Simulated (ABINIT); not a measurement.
## AlAs (F-43m): least direct gap against volume

The cell of AlAs (F-43m) is scaled evenly and the response computed anew at each volume, on one mesh.

Cell: a, b, c = 4.003, 4.003, 4.003 Å (primitive vectors), 2 atoms.

Method: ABINIT 10.8.3, LDA, independent particles, k-mesh 10×10×10, Lorentzian half width 0.04 eV.

Launch of the response step: `optic optic.abi`. The series took 4.3 min in all, its band step included, on 4 threads of Intel(R) Xeon(R) Processor @ 2.70GHz, with other jobs on the host.

```
V/V₀  V (Å³, primitive cell)  least direct gap (eV)
0.94                   42.63                      ?
0.97                   43.99                  2.077
1.00                   45.35                  1.837
1.03                   46.71                  1.608
1.06                   48.07                  1.391
```

For small changes the quantity should be close to linear in ln V.

Working, on the rows shown:

| x = ln(V/V₀) | y = least direct gap |
| --- | --- |
| -0.0304592 | 2.077 |
| 0 | 1.837 |
| 0.0295588 | 1.608 |
| 0.0582689 | 1.391 |

Means: x̄ = 0.014342, ȳ = 1.7283. Σ(x − x̄)(y − ȳ) = -0.03383, Σ(x − x̄)² = 0.004374. Slope = -0.03383 / 0.004374 = -7.734; intercept = ȳ − slope · x̄ = 1.8392. The line misses the rows shown by at most 0.0026 eV.

Problem. Fill in the last column of the withheld row.

Solution. At x = -0.061875 the line gives y = 2.3177 eV. The run gave 2.330 eV, so the extrapolation is off by 0.012 eV, 1.3 % of the range in the table.

Between the rows on either side of x = 0 the slope is (1.608 − 2.077) / (0.029559 − (-0.030459)) = -7.814. That is a volume deformation potential of -7.8 eV: the least direct gap on this mesh widens by 78 meV for each per cent of compression. LDA gaps are as a rule too small. Spin-orbit coupling is left out.

[Logs are printed without paths, hosts, clocks, repeated set-up lines and the standing remarks that a program may print on its own settings, such as how far it seeks lower states.]
